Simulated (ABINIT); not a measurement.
## MgO (Periclase): electron–phonon self-energy of the band edges in ABINIT

How far do phonons shift the band edges of MgO (Periclase), and how fast does the sum over wavevectors converge?

Calculated with ABINIT 10.8.3; DFT LDA, scalar-relativistic, plane waves, PseudoDojo norm-conserving pseudopotentials.

The database entry behind the starting cell differs from later determinations by our own check (about 0.1 % long), so it need not match the best structure at ambient conditions.

## 1. The starting structure

Symmetry: Fm-3m, No. 225, cubic system. The conventional cell has a = 4.217 Å, b = 4.217 Å, c = 4.217 Å, α = 90.00°, β = 90.00°, γ = 90.00°. Nearest to Mg lie 6 O at 2.11 Å. O has 6 Mg at 2.11 Å nearest. Farther neighbours and most contacts between anions are not listed.

## 2. Ground state

The ground state, with its potential written out for the Sternheimer part of the self-energy.

File gs.abi:

```
# ground state
tolvrs 1.0d-16
prtden 1
prtwf 1

# basis, mesh and filling
ecut 42.0
ngkpt 8 8 8
nshiftk 1
shiftk 0.0 0.0 0.0
istwfk *1
occopt 1
nband 8
nstep 100
diemac 9.0
prtebands 0
prtgsr 0

# cell and atoms
acell 3*1.0 Angstrom
rprim 
    -2.1085 0.0 2.1085
    0.0 2.1085 2.1085
    -2.1085 2.1085 0.0
ntypat 2
znucl 12 8
natom 2
typat 1 2
xred 
    0.0 0.0 0.0
    0.5 0.5 0.5
pp_dirpath "./pseudo"
pseudos "Mg.upf, O.upf"

prtpot 1
```

Started as:

```
$ OMP_NUM_THREADS=1 mpirun -n 4 abinit gs.abi > gs.log
```

Numbers of over 12 decimals in the logs are rounded to 6 here.

Log:

```text
- input  file    -> gs.abi
- output file    -> gs.abo
- root for input  files -> gsi
- root for output files -> gso

 Symmetries : space group Fm -3 m (#225); Bravais cF (face-center cubic)
================================================================================
 Values of the parameters that define the memory need of the present run
     intxc =       0    ionmov =       0      iscf =       7    lmnmax =       5
     lnmax =       5     mgfft =      36  mpssoang =       3    mqgrid =    3001
[...]
0.04688    0.09375    0.04688    0.02344    0.01172
           xangst      0.0000000000E+00  0.0000000000E+00  0.0000000000E+00
[...]
xcart      0.0000000000E+00  0.0000000000E+00  0.0000000000E+00
                      -3.9844875365E+00  3.9844875365E+00  3.9844875365E+00
             xred      0.0000000000E+00  0.0000000000E+00  0.0000000000E+00
                       5.0000000000E-01  5.0000000000E-01  5.0000000000E-01
            znucl       12.00000    8.00000

================================================================================
[key lines of the parts left out:]
pressure_GPa:  -6.5007E+00
```

Wall time 4.8 s (4 MPI ranks of Arm Neoverse V2, shared host); peak memory 0.07 GiB; 19 s of CPU time.

Numbers from this step:

- free energy: -2065.8097 eV
- volume per atom: 9.374 Å³
- pressure: -6.501 GPa

At -6.5 GPa the cell is away from the equilibrium volume of this level: left free, it would shrink.

## 3. Phonons and first-order potentials

Phonons and first-order potentials on the 4×4×4 mesh, with the field response for the long-range dipole terms.

File dfpt.abi:

```
ndtset 9

# common to the responses
getwfk_filepath "gso_WFK"
nqpt 1
kptopt 3
rfphon 1
rfatpol 1 2
rfdir 1 1 1
tolvrs 1.0d-08
prtpot 1
prtwf 0
prepgkk 0

# d/dk
qpt1 0.0 0.0 0.0
kptopt1 2
rfphon1 0
rfelfd1 2
iscf1 -3
tolvrs1 0.0
tolwfr1 1.0d-18
prtwf1 1
prtpot1 0

# zone centre: displacements and field
qpt2 0.0 0.0 0.0
kptopt2 2
rfelfd2 3
getddk2 1

# the other wavevectors
qpt3 0.25 0.0 0.0
qpt4 0.5 0.0 0.0
qpt5 0.25 0.25 0.0
qpt6 0.5 0.25 0.0
qpt7 -0.25 0.25 0.0
qpt8 0.5 0.5 0.0
qpt9 -0.25 0.5 0.25
getwfq_filepath3 "gso_WFK"
getwfq_filepath4 "gso_WFK"
getwfq_filepath5 "gso_WFK"
getwfq_filepath6 "gso_WFK"
getwfq_filepath7 "gso_WFK"
getwfq_filepath8 "gso_WFK"
getwfq_filepath9 "gso_WFK"

# basis, mesh and filling
ecut 42.0
ngkpt 8 8 8
nshiftk 1
shiftk 0.0 0.0 0.0
istwfk *1
occopt 1
nband 8
nstep 100
diemac 9.0
prtebands 0
prtgsr 0

# cell and atoms
acell 3*1.0 Angstrom
rprim 
    -2.1085 0.0 2.1085
    0.0 2.1085 2.1085
    -2.1085 2.1085 0.0
ntypat 2
znucl 12 8
natom 2
typat 1 2
xred 
    0.0 0.0 0.0
    0.5 0.5 0.5
pp_dirpath "./pseudo"
pseudos "Mg.upf, O.upf"
```

Started as:

```
$ OMP_NUM_THREADS=1 mpirun -n 4 abinit dfpt.abi > dfpt.log
```

Log:

```text
- input  file    -> dfpt.abi
- output file    -> dfpt.abo
- root for input  files -> dfpti
- root for output files -> dfpto

 DATASET    1 : space group Fm -3 m (#225); Bravais cF (face-center cubic)
================================================================================
 Values of the parameters that define the memory need for DATASET  1 (RF).
     intxc =       0      iscf =      -3    lmnmax =       5     lnmax =       5
     mgfft =      36  mpssoang =       3    mqgrid =    3001     natom =       2
[...]
[...]
                       outvars : Printing only first  50 k-points.
           xangst      0.0000000000E+00  0.0000000000E+00  0.0000000000E+00
[...]
xcart      0.0000000000E+00  0.0000000000E+00  0.0000000000E+00
                      -3.9844875365E+00  3.9844875365E+00  3.9844875365E+00
             xred      0.0000000000E+00  0.0000000000E+00  0.0000000000E+00
                       5.0000000000E-01  5.0000000000E-01  5.0000000000E-01
            znucl       12.00000    8.00000

================================================================================
```

It took 19 min on 4 MPI ranks; peak memory 0.17 GiB; 74 min of CPU time.

ε∞:

```
3.22 0.00 0.00
0.00 3.22 0.00
0.00 0.00 3.22
```

The ε∞ is isotropic, 3.22.

## 4. Bands for the sum, k-mesh 4×4×4

The sum over wavevectors needs wavefunctions at k + q, with a few empty bands.

File nscf4_18.abi:

```
# bands on the mesh of the sum
iscf -2
getden_filepath "gso_DEN"
tolwfr 1.0d-16
nbdbuf 4
prtwf 1

# basis, mesh and filling
ecut 42.0
ngkpt 4 4 4
nshiftk 1
shiftk 0.0 0.0 0.0
istwfk *1
occopt 1
nband 22
nstep 100
diemac 9.0
prtebands 0
prtgsr 0

# cell and atoms
acell 3*1.0 Angstrom
rprim 
    -2.1085 0.0 2.1085
    0.0 2.1085 2.1085
    -2.1085 2.1085 0.0
ntypat 2
znucl 12 8
natom 2
typat 1 2
xred 
    0.0 0.0 0.0
    0.5 0.5 0.5
pp_dirpath "./pseudo"
pseudos "Mg.upf, O.upf"
```

Started as:

```
$ OMP_NUM_THREADS=1 mpirun -n 4 abinit nscf4_18.abi > nscf4_18.log
```

Log:

```text
- input  file    -> nscf4_18.abi
- output file    -> nscf4_18.abo
- root for input  files -> nscf4_18i
- root for output files -> nscf4_18o

 Symmetries : space group Fm -3 m (#225); Bravais cF (face-center cubic)
================================================================================
 Values of the parameters that define the memory need of the present run
     intxc =       0    ionmov =       0      iscf =      -2    lmnmax =       5
     lnmax =       5     mgfft =      36  mpssoang =       3    mqgrid =    3001
[...]
typat      1  2
              wtk        0.01563    0.12500    0.06250    0.09375    0.37500    0.18750
                         0.04688    0.09375
           xangst      0.0000000000E+00  0.0000000000E+00  0.0000000000E+00
[...]
xcart      0.0000000000E+00  0.0000000000E+00  0.0000000000E+00
                      -3.9844875365E+00  3.9844875365E+00  3.9844875365E+00
             xred      0.0000000000E+00  0.0000000000E+00  0.0000000000E+00
                       5.0000000000E-01  5.0000000000E-01  5.0000000000E-01
            znucl       12.00000    8.00000

================================================================================
```

It took 2.6 s on 4 MPI ranks; peak memory 0.06 GiB.

This step gave:

| Property | Result |
| --- | --- |
| gap on the mesh of this run | 4.656 eV |

## 5. The electron–phonon self-energy, k-mesh 4×4×4, fine mesh 4×4×4

The Fan–Migdal and Debye–Waller terms at the band edges. High empty bands enter by the Sternheimer equation, and the divergence of polar coupling at the zone centre is integrated analytically.

File eph_q4.abi:

```
# electron-phonon self-energy
optdriver 7
eph_task 4
getddb_filepath "merged_DDB"
getdvdb_filepath "merged_DVDB"
getwfk_filepath "nscf4_18o_WFK"
getpot_filepath "gso_POT"
ddb_ngqpt 4 4 4
eph_ngqpt_fine 4 4 4
eph_stern 1
eph_intmeth 1
zcut 0.01 eV
tmesh 0.0 100.0 9
gw_qprange 0
symsigma 1
eph_frohl_ntheta 12
nfreqsp 241
freqspmax 2.4 eV
prtphdos 0
mixprec 1
boxcutmin 1.1
tolwfr 1.0d-14

# basis, mesh and filling
ecut 42.0
ngkpt 4 4 4
nshiftk 1
shiftk 0.0 0.0 0.0
istwfk *1
occopt 1
nband 18
nstep 100
diemac 9.0
prtebands 0
prtgsr 0

# cell and atoms
acell 3*1.0 Angstrom
rprim 
    -2.1085 0.0 2.1085
    0.0 2.1085 2.1085
    -2.1085 2.1085 0.0
ntypat 2
znucl 12 8
natom 2
typat 1 2
xred 
    0.0 0.0 0.0
    0.5 0.5 0.5
pp_dirpath "./pseudo"
pseudos "Mg.upf, O.upf"
```

File mrgddb.in:

```
merged_DDB
merged
8
dfpto_DS2_DDB
dfpto_DS3_DDB
dfpto_DS4_DDB
dfpto_DS5_DDB
dfpto_DS6_DDB
dfpto_DS7_DDB
dfpto_DS8_DDB
dfpto_DS9_DDB
```

File mrgdv.in:

```
merged_DVDB
merged
28
dfpto_DS2_POT1
dfpto_DS2_POT4
dfpto_DS3_POT1
dfpto_DS3_POT2
dfpto_DS3_POT4
dfpto_DS3_POT5
dfpto_DS4_POT1
dfpto_DS4_POT2
dfpto_DS4_POT4
dfpto_DS4_POT5
dfpto_DS5_POT1
dfpto_DS5_POT4
dfpto_DS6_POT1
dfpto_DS6_POT2
dfpto_DS6_POT3
dfpto_DS6_POT4
dfpto_DS6_POT5
dfpto_DS6_POT6
dfpto_DS7_POT1
dfpto_DS7_POT3
dfpto_DS7_POT4
dfpto_DS7_POT6
dfpto_DS8_POT1
dfpto_DS8_POT4
dfpto_DS9_POT1
dfpto_DS9_POT2
dfpto_DS9_POT4
dfpto_DS9_POT5
```

Started as:

```
$ OMP_NUM_THREADS=1 mpirun -n 4 abinit eph_q4.abi > eph_q4.log
```

Log:

```text
- input  file    -> eph_q4.abi
- output file    -> eph_q4.abo
- root for input  files -> eph_q4i
- root for output files -> eph_q4o

 Symmetries : space group Fm -3 m (#225); Bravais cF (face-center cubic)
================================================================================
 Values of the parameters that define the memory need of the present run
     intxc =       0    ionmov =       0      iscf =       7    lmnmax =       5
     lnmax =       5     mgfft =      20  mpssoang =       3    mqgrid =    3001
[...]
tolwfr      1.00000000E-14
            tmesh      0.00000000E+00  1.00000000E+02  9.00000000E+00
            typat      1  2
           xangst      0.0000000000E+00  0.0000000000E+00  0.0000000000E+00
[...]
xcart      0.0000000000E+00  0.0000000000E+00  0.0000000000E+00
                      -3.9844875365E+00  3.9844875365E+00  3.9844875365E+00
             xred      0.0000000000E+00  0.0000000000E+00  0.0000000000E+00
                       5.0000000000E-01  5.0000000000E-01  5.0000000000E-01
             zcut      3.67493222E-04 Hartree
            znucl       12.00000    8.00000

================================================================================
```

The job ended after 2.1 s (4 MPI ranks; peak memory 0.08 GiB; 8.2 s of CPU time).

Bands 1 to 8 are filled. Self energy, by row:

| T (K) | k1 | k2 | k3 | band | E_KS (eV) | E_QP (eV) | E_QP - E_KS (eV) | Re Sigma(E_KS) (eV) | Im Sigma(E_KS) (eV) | Z | Fan-Migdal (eV) | Debye-Waller (eV) |
| --- | --- | --- | --- | --- | --- | --- | --- | --- | --- | --- | --- | --- |
| 0 | 0 | 0 | 0 | 6 | 4.311 | 4.701 | 0.39 | 0.468 | -0.002 | 0.834 | -4.029 | 4.497 |
| 0 | 0 | 0 | 0 | 7 | 4.311 | 4.701 | 0.39 | 0.468 | -0.002 | 0.834 | -4.029 | 4.497 |
| 0 | 0 | 0 | 0 | 8 | 4.311 | 4.701 | 0.39 | 0.468 | -0.002 | 0.834 | -4.029 | 4.497 |
| 0 | 0 | 0 | 0 | 9 | 8.967 | 8.518 | -0.449 | -0.458 | 0 | 0.981 | -0.438 | -0.02 |
| 300 | 0 | 0 | 0 | 6 | 4.311 | 4.697 | 0.386 | 0.485 | -0.003 | 0.796 | -6.001 | 6.486 |
| 300 | 0 | 0 | 0 | 7 | 4.311 | 4.697 | 0.386 | 0.485 | -0.003 | 0.796 | -6.001 | 6.486 |
| 300 | 0 | 0 | 0 | 8 | 4.311 | 4.697 | 0.386 | 0.485 | -0.003 | 0.796 | -6.001 | 6.486 |
| 300 | 0 | 0 | 0 | 9 | 8.967 | 8.496 | -0.471 | -0.484 | 0 | 0.974 | -0.414 | -0.07 |
| 600 | 0 | 0 | 0 | 6 | 4.311 | 4.692 | 0.381 | 0.547 | -0.004 | 0.696 | -10.46 | 11 |
| 600 | 0 | 0 | 0 | 7 | 4.311 | 4.692 | 0.381 | 0.547 | -0.004 | 0.696 | -10.46 | 11 |
| 600 | 0 | 0 | 0 | 8 | 4.311 | 4.692 | 0.381 | 0.547 | -0.004 | 0.696 | -10.46 | 11 |
| 600 | 0 | 0 | 0 | 9 | 8.967 | 8.437 | -0.53 | -0.554 | 0 | 0.957 | -0.408 | -0.146 |

Non-adiabatic Allen-Heine-Cardona theory, fixed cell. The shift of the fundamental gap, on the mass shell by temperature:

```
temperature (K)  shift of the fundamental gap, on the mass shell (meV)
              0                                                   -926
            100                                                   -927
            200                                                   -940
            300                                                   -969
            400                                                  -1008
            500                                                  -1053
            600                                                  -1101
            700                                                  -1152
            800                                                  -1203
```

## 6. Self-energy, k-mesh 8×8×8, fine mesh 8×8×8

A denser mesh for the sum, with the potentials interpolated from the coarse one.

eph_q8.abi, as its differences from eph_q4.abi of step 5:

```diff
@@ -5,6 +5,6 @@
 getdvdb_filepath "merged_DVDB"
-getwfk_filepath "nscf4_18o_WFK"
+getwfk_filepath "nscf8_18o_WFK"
 getpot_filepath "gso_POT"
 ddb_ngqpt 4 4 4
-eph_ngqpt_fine 4 4 4
+eph_ngqpt_fine 8 8 8
 eph_stern 1
@@ -25,3 +25,3 @@
 ecut 42.0
-ngkpt 4 4 4
+ngkpt 8 8 8
 nshiftk 1
```

Started as:

```
$ OMP_NUM_THREADS=1 mpirun -n 4 abinit eph_q8.abi > eph_q8.log
```

Log:

```text
- input  file    -> eph_q8.abi
- output file    -> eph_q8.abo
- root for input  files -> eph_q8i
- root for output files -> eph_q8o

 Symmetries : space group Fm -3 m (#225); Bravais cF (face-center cubic)
================================================================================
 Values of the parameters that define the memory need of the present run
     intxc =       0    ionmov =       0      iscf =       7    lmnmax =       5
     lnmax =       5     mgfft =      20  mpssoang =       3    mqgrid =    3001
[...]
tolwfr      1.00000000E-14
            tmesh      0.00000000E+00  1.00000000E+02  9.00000000E+00
            typat      1  2
           xangst      0.0000000000E+00  0.0000000000E+00  0.0000000000E+00
[...]
xcart      0.0000000000E+00  0.0000000000E+00  0.0000000000E+00
                      -3.9844875365E+00  3.9844875365E+00  3.9844875365E+00
             xred      0.0000000000E+00  0.0000000000E+00  0.0000000000E+00
                       5.0000000000E-01  5.0000000000E-01  5.0000000000E-01
             zcut      3.67493222E-04 Hartree
            znucl       12.00000    8.00000

================================================================================
```

Run time: 3.4 s. Hardware: 4 MPI ranks; peak memory 0.09 GiB.

Bands 1 to 8 are filled; E_QP and Z are left blank where the level sits near a pole and the linearised equation fails. Self energy, by row:

| T (K) | k1 | k2 | k3 | band | E_KS (eV) | E_QP (eV) | E_QP - E_KS (eV) | Re Sigma(E_KS) (eV) | Im Sigma(E_KS) (eV) | Z | Fan-Migdal (eV) | Debye-Waller (eV) |
| --- | --- | --- | --- | --- | --- | --- | --- | --- | --- | --- | --- | --- |
| 0 | 0 | 0 | 0 | 6 | 4.311 | 4.54 | 0.228 | 0.345 | -0.005 | 0.661 | -4.248 | 4.593 |
| 0 | 0 | 0 | 0 | 7 | 4.311 | 4.54 | 0.228 | 0.345 | -0.005 | 0.661 | -4.248 | 4.593 |
| 0 | 0 | 0 | 0 | 8 | 4.311 | 4.54 | 0.228 | 0.345 | -0.005 | 0.661 | -4.248 | 4.593 |
| 0 | 0 | 0 | 0 | 9 | 8.967 | 8.686 | -0.281 | -0.292 | 0 | 0.963 | -0.271 | -0.021 |
| 300 | 0 | 0 | 0 | 6 | 4.311 | - | - | 0.384 | -0.015 | - | -6.541 | 6.926 |
| 300 | 0 | 0 | 0 | 7 | 4.311 | - | - | 0.384 | -0.015 | - | -6.541 | 6.926 |
| 300 | 0 | 0 | 0 | 8 | 4.311 | - | - | 0.384 | -0.015 | - | -6.541 | 6.926 |
| 300 | 0 | 0 | 0 | 9 | 8.967 | 8.661 | -0.306 | -0.321 | 0 | 0.953 | -0.245 | -0.076 |
| 600 | 0 | 0 | 0 | 6 | 4.311 | - | - | 0.55 | -0.065 | - | -11.32 | 11.87 |
| 600 | 0 | 0 | 0 | 7 | 4.311 | - | - | 0.55 | -0.065 | - | -11.32 | 11.87 |
| 600 | 0 | 0 | 0 | 8 | 4.311 | - | - | 0.55 | -0.065 | - | -11.32 | 11.87 |
| 600 | 0 | 0 | 0 | 9 | 8.967 | 8.595 | -0.372 | -0.401 | -0.001 | 0.927 | -0.243 | -0.158 |

Non-adiabatic Allen-Heine-Cardona theory, fixed cell. Table of shift of the fundamental gap, on the mass shell by temperature:

```csv
temperature (K),"shift of the fundamental gap, on the mass shell (meV)"
0,-637
100,-639
200,-657
300,-705
400,-775
500,-860
600,-951
700,-1048
800,-1150
```

On the mass shell the zero-point shift moves by +289 meV from the mesh before.

## 7. Self-energy, k-mesh 16×16×16, fine mesh 16×16×16

A denser mesh for the sum, with the potentials interpolated from the coarse one.

eph_q16.abi, as its differences from eph_q8.abi of step 6:

```diff
@@ -5,6 +5,6 @@
 getdvdb_filepath "merged_DVDB"
-getwfk_filepath "nscf8_18o_WFK"
+getwfk_filepath "nscf16_18o_WFK"
 getpot_filepath "gso_POT"
 ddb_ngqpt 4 4 4
-eph_ngqpt_fine 8 8 8
+eph_ngqpt_fine 16 16 16
 eph_stern 1
@@ -25,3 +25,3 @@
 ecut 42.0
-ngkpt 8 8 8
+ngkpt 16 16 16
 nshiftk 1
```

Started as:

```
$ OMP_NUM_THREADS=1 mpirun -n 4 abinit eph_q16.abi > eph_q16.log
```

Log:

```text
- input  file    -> eph_q16.abi
- output file    -> eph_q16.abo
- root for input  files -> eph_q16i
- root for output files -> eph_q16o

 Symmetries : space group Fm -3 m (#225); Bravais cF (face-center cubic)
================================================================================
 Values of the parameters that define the memory need of the present run
     intxc =       0    ionmov =       0      iscf =       7    lmnmax =       5
     lnmax =       5     mgfft =      20  mpssoang =       3    mqgrid =    3001
[...]
tolwfr      1.00000000E-14
            tmesh      0.00000000E+00  1.00000000E+02  9.00000000E+00
            typat      1  2
           xangst      0.0000000000E+00  0.0000000000E+00  0.0000000000E+00
[...]
xcart      0.0000000000E+00  0.0000000000E+00  0.0000000000E+00
                      -3.9844875365E+00  3.9844875365E+00  3.9844875365E+00
             xred      0.0000000000E+00  0.0000000000E+00  0.0000000000E+00
                       5.0000000000E-01  5.0000000000E-01  5.0000000000E-01
             zcut      3.67493222E-04 Hartree
            znucl       12.00000    8.00000

================================================================================
```

Elapsed: 8.5 s, on 4 MPI ranks; peak memory 0.12 GiB.

Bands 1 to 8 are filled; E_QP and Z are left blank where the level sits near a pole and the linearised equation fails. Self energy, by row:

```csv
T (K),k1,k2,k3,band,E_KS (eV),E_QP (eV),E_QP - E_KS (eV),Re Sigma(E_KS) (eV),Im Sigma(E_KS) (eV),Z,Fan-Migdal (eV),Debye-Waller (eV)
0,0,0,0,6,4.311,4.469,0.157,0.314,-0.01,0.502,-4.307,4.62
0,0,0,0,7,4.311,4.469,0.157,0.314,-0.01,0.502,-4.307,4.62
0,0,0,0,8,4.311,4.469,0.157,0.314,-0.01,0.502,-4.307,4.62
0,0,0,0,9,8.967,8.764,-0.203,-0.226,-0.001,0.897,-0.205,-0.021
300,0,0,0,6,4.311,-,-,0.34,-0.017,-,-6.825,7.166
300,0,0,0,7,4.311,-,-,0.34,-0.017,-,-6.825,7.166
300,0,0,0,8,4.311,-,-,0.34,-0.017,-,-6.825,7.166
300,0,0,0,9,8.967,8.739,-0.227,-0.259,-0.001,0.877,-0.18,-0.079
600,0,0,0,6,4.311,-,-,0.438,-0.049,-,-11.91,12.35
600,0,0,0,7,4.311,-,-,0.438,-0.049,-,-11.91,12.35
600,0,0,0,8,4.311,-,-,0.438,-0.049,-,-11.91,12.35
600,0,0,0,9,8.967,8.68,-0.287,-0.356,-0.002,0.807,-0.192,-0.164
```

Non-adiabatic Allen-Heine-Cardona theory, fixed cell. The shift of the fundamental gap, on the mass shell by temperature:

```csv
temperature (K),"shift of the fundamental gap, on the mass shell (meV)"
0,-540
100,-543
200,-560
300,-599
400,-656
500,-722
600,-794
700,-869
800,-947
```

On the mass shell the zero-point shift moves by +97 meV from the mesh before.

## 8. Bands for the sum, k-mesh 24×24×24

Against step 4, at the same geometry, the k-mesh changes.

nscf24_18.abi, as its differences from nscf4_18.abi of step 4:

```diff
@@ -9,3 +9,3 @@
 ecut 42.0
-ngkpt 4 4 4
+ngkpt 24 24 24
 nshiftk 1
```

The mesh is denser.

Started as:

```
$ OMP_NUM_THREADS=1 mpirun -n 4 abinit nscf24_18.abi > nscf24_18.log
```

Log:

```text
- input  file    -> nscf24_18.abi
- output file    -> nscf24_18.abo
- root for input  files -> nscf24_18i
- root for output files -> nscf24_18o

 Symmetries : space group Fm -3 m (#225); Bravais cF (face-center cubic)
================================================================================
 Values of the parameters that define the memory need of the present run
     intxc =       0    ionmov =       0      iscf =      -2    lmnmax =       5
     lnmax =       5     mgfft =      36  mpssoang =       3    mqgrid =    3001
[...]
[...]
                       outvars : Printing only first  50 k-points.
           xangst      0.0000000000E+00  0.0000000000E+00  0.0000000000E+00
[...]
xcart      0.0000000000E+00  0.0000000000E+00  0.0000000000E+00
                      -3.9844875365E+00  3.9844875365E+00  3.9844875365E+00
             xred      0.0000000000E+00  0.0000000000E+00  0.0000000000E+00
                       5.0000000000E-01  5.0000000000E-01  5.0000000000E-01
            znucl       12.00000    8.00000

================================================================================
```

Run time: 59 s. Hardware: 4 MPI ranks; peak memory 0.12 GiB; 3.9 min of CPU time.

(Continued in part 2 of 2.)

[Launcher and loader lines and one remark on files are left out of these logs.]

[Logs are printed without paths, hosts, clocks, repeated set-up lines and the standing remarks that a program may print on its own settings, such as how far it seeks lower states.]

[Hosts, paths, dates, database ids (printed as entryN), source tags and the programs' standing remarks are cut or masked in the printed files.]
